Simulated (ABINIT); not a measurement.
## CsI (Pm-3m): G0W0 in ABINIT against the exchange cutoff

How does the gap of CsI (Pm-3m) converge in the exchange cutoff?

Main program and level: ABINIT 10.8.3; PBE and many-body steps on it, plane waves.

This is a report of a sequence of runs, with most program output left out.

### 1. The starting structure

Symmetry: Pm-3m, No. 221, cubic system. Conventional cell: a = 4.567 Å, b = 4.567 Å, c = 4.567 Å, α = 90.00°, β = 90.00°, γ = 90.00°. Cs has 8 I at 3.95 Å nearest. Nearest to I lie 8 Cs at 3.95 Å. Farther neighbours and most contacts between anions are not listed.

Coordinates:

```cif
data_structure
_symmetry_space_group_name_H-M 'Pm-3m'
_symmetry_Int_Tables_number 221
_cell_length_a 4.5667
_cell_length_b 4.5667
_cell_length_c 4.5667
_cell_angle_alpha 90.000
_cell_angle_beta 90.000
_cell_angle_gamma 90.000
_cell_volume 95.24
loop_
_atom_site_label
_atom_site_type_symbol
_atom_site_symmetry_multiplicity
_atom_site_Wyckoff_symbol
_atom_site_fract_x
_atom_site_fract_y
_atom_site_fract_z
_atom_site_occupancy
Cs1 Cs 1 a 0.00000 0.00000 0.00000 1
I1 I 1 b 0.50000 0.50000 0.50000 1
```

The cell and positions come from the Crystallography Open Database and are kept as given unless a step says otherwise. Spin-orbit coupling is left out unless a step names it.

### 2. Screening, 4×4×4 mesh, 118 bands, screening to 130.6 eV

This step: ABINIT 10.8.3; RPA screening on PBE, plane waves, norm-conserving pseudopotentials.

The RPA dielectric matrix is built and inverted for each q.

Contents of run.abi:

```
acell 3*1.0 Angstrom
rprim 
  4.566700000000 0.000000000000 0.000000000000
  0.000000000000 4.566700000000 0.000000000000
  0.000000000000 0.000000000000 4.566700000000
ntypat 2
znucl 55 53
natom 2
typat 1 2
xred 
  0.000000000000 0.000000000000 0.000000000000
  0.500000000000 0.500000000000 0.500000000000
pp_dirpath "pseudos"
pseudos "Cs.upf, I.upf"
ecut 31
ngkpt 4 4 4
nshiftk 1
shiftk 0 0 0
kptopt 1
chksymbreak 0
istwfk *1
occopt 1
irdwfk 1
optdriver 3
nband 118
ecuteps 4.8
inclvkb 2
awtr 1
symchi 1
indata_prefix "in"
outdata_prefix "out"
tmpdata_prefix "tmp"
```

Run with:

```console
OMP_NUM_THREADS=1 mpirun -n 4 abinit run.abi > log
```

Elapsed: 38 s, on 4 MPI ranks of Intel Xeon Platinum 8488C (Sapphire Rapids), shared host; peak memory 1.3 GiB; 2.5 min of CPU time.

This step gave:

```
ε∞ with local fields, on this mesh, along the program's q direction : 3.123
the same without local fields                                       : 3.802
plasma frequency                                                    : 15.22 eV
plane waves in the screening matrix                                 : 341
```

Local fields lower ε∞ by 18 %.

### 3. 3.1 Ha

This step: G0W0 on PBE, plane waves, norm-conserving pseudopotentials.

Changes to run.abi since step 2:

```diff
@@ -23,8 +23,17 @@
 irdwfk 1
-optdriver 3
+optdriver 4
 nband 118
+gwcalctyp 0
+ecutsigx 3.1
+symsigma 1
+nkptgw 2
+kptgw 
+  0.5000000000 0.5000000000 0.0000000000
+  0.0000000000 0.0000000000 0.0000000000
+bdgw 
+  6 10
+  6 11
 ecuteps 4.8
-inclvkb 2
-awtr 1
-symchi 1
+irdscr 1
+ppmodel 1
 indata_prefix "in"
```

Wall time 8.7 s (4 MPI ranks); peak memory 1 GiB; 34 s of CPU time.

Numbers from this step:

```
G0W0 gap on the points computed              : 5.566 eV
starting gap on the mesh                     : 3.883 eV
k of the valence top                         : 0.5, 0.5, 0
k of the conduction bottom                   : 0, 0, 0
Z at the valence top                         : 0.803
Z at the conduction bottom                   : 0.845
least direct G0W0 gap on the computed points : 5.656 eV
```

### 4. 6.2 Ha

Changes to run.abi since step 3:

```diff
@@ -26,3 +26,3 @@
 gwcalctyp 0
-ecutsigx 3.1
+ecutsigx 6.2
 symsigma 1
```

It took 23 s on 4 MPI ranks; peak memory 1.4 GiB; 91 s of CPU time.

Numbers from this step:

| Quantity | Value |
| --- | --- |
| G0W0 gap on the points computed | 5.602 eV |
| starting gap on the mesh | 3.883 eV |
| k of the valence top | 0.5, 0.5, 0 |
| k of the conduction bottom | 0, 0, 0 |
| Z at the valence top | 0.802 |
| Z at the conduction bottom | 0.845 |
| least direct G0W0 gap on the computed points | 5.699 eV |

### 5. 12.4 Ha

The self-energy is evaluated for the states that the input lists, and the levels follow from it, in one-shot runs by the linearised quasiparticle equation.

Changes to run.abi since step 4:

```diff
@@ -26,3 +26,3 @@
 gwcalctyp 0
-ecutsigx 6.2
+ecutsigx 12.4
 symsigma 1
```

The job ended after 23 s (4 MPI ranks; peak memory 1.4 GiB).

This step gave:

```
G0W0 gap on the points computed              : 5.596 eV
starting gap on the mesh                     : 3.883 eV
k of the valence top                         : 0.5, 0.5, 0
k of the conduction bottom                   : 0, 0, 0
least direct G0W0 gap on the computed points : 5.694 eV
```

The gap on the mesh goes from 3.88 eV to 5.60 eV, a correction of +1.71 eV.

### 6. 21.7 Ha

Changes to run.abi since step 5:

```diff
@@ -26,3 +26,3 @@
 gwcalctyp 0
-ecutsigx 12.4
+ecutsigx 21.7
 symsigma 1
```

Elapsed: 23 s, on 4 MPI ranks; peak memory 1.4 GiB.

Numbers from this step:

```yaml
g0w0_gap_on_the_points_computed: 5.596 eV
starting_gap_on_the_mesh: 3.883 eV
k_of_the_valence_top: 0.5, 0.5, 0
k_of_the_conduction_bottom: 0, 0, 0
least_direct_g0w0_gap_on_the_computed_points: 5.694 eV
```

Against the run before, the gap moves by +0.000 eV.

### 7. 31 Ha

Changes to run.abi since step 6:

```diff
@@ -26,3 +26,3 @@
 gwcalctyp 0
-ecutsigx 21.7
+ecutsigx 31
 symsigma 1
```

Wall time 23 s (4 MPI ranks); peak memory 1.4 GiB.

Numbers from this step:

* G0W0 gap on the points computed: 5.596 eV
* starting gap on the mesh: 3.883 eV
* k of the valence top: 0.5, 0.5, 0
* k of the conduction bottom: 0, 0, 0
* least direct G0W0 gap on the computed points: 5.694 eV

Against the run before, the gap moves by +0.000 eV.

### 8. Side by side

Times are wall times on 4 MPI ranks of Intel Xeon Platinum 8488C (Sapphire Rapids), shared host, good to a factor of about two. A run's time includes the screening step that it read.

```
    run   mesh  bands  screening cutoff (eV)  DFT gap (eV)  gap on the mesh (eV)  direct (eV)  ε∞ used  time
 3.1 Ha  4×4×4    118                  130.6         3.883                 5.566        5.656     3.12  46 s
 6.2 Ha  4×4×4    118                  130.6         3.883                 5.602        5.699     3.12  60 s
12.4 Ha  4×4×4    118                  130.6         3.883                 5.596        5.694     3.12  61 s
21.7 Ha  4×4×4    118                  130.6         3.883                 5.596        5.694     3.12  61 s
  31 Ha  4×4×4    118                  130.6         3.883                 5.596        5.694     3.12  61 s
```

### 9. What came out

- 3.1 Ha: 5.566 eV
- 6.2 Ha: 5.602 eV
- 12.4 Ha: 5.596 eV
- 21.7 Ha: 5.596 eV
- 31 Ha: 5.596 eV
- known limits: not at the basis limit; no spin-orbit coupling

In words: The setting moved: exchange cutoff. From 3.1 Ha to 31 Ha the gap moves by +0.03 eV. It holds to 0.03 eV from 3.1 Ha on. Bands and screening cutoff are coupled, so a series along one setting does not show full convergence. Below the screening cutoff the correlation part is cut too. Bands and cutoff are finite, so the gap is not at the basis limit. The miss can reach some tenths of an eV and take either sign; the mesh is an error of its own. In the G0W0 runs levels were corrected at 2 k points alone, so a gap called «on the mesh» is the least over those, and an edge elsewhere would be missed. The many-body steps are scalar-relativistic: spin-orbit coupling is not in them.

[Paths, hosts, dates, memory and timing lines, banners, echoed tables and standing remarks are left out of the program output.]

[Logs are printed without paths, hosts, clocks, repeated set-up lines and the standing remarks that a program may print on its own settings, such as how far it seeks lower states.]

[Runs of the session that timed out or met a known fault of the program may be left out.]

[Hosts, paths, dates, database ids (printed as entryN), source tags and the programs' standing remarks are cut or masked in the printed files.]

[G0W0 gaps are taken among the corrected bands and points alone; a level outside them can change the order at an edge.]

[Where the unnamed code stands beside ABINIT at settings called matched, ABINIT's density can come from a denser mesh and the files from another edition; pairs whose starting gaps differed by over 0.03 eV were left out, so agreement reads better than it is.]
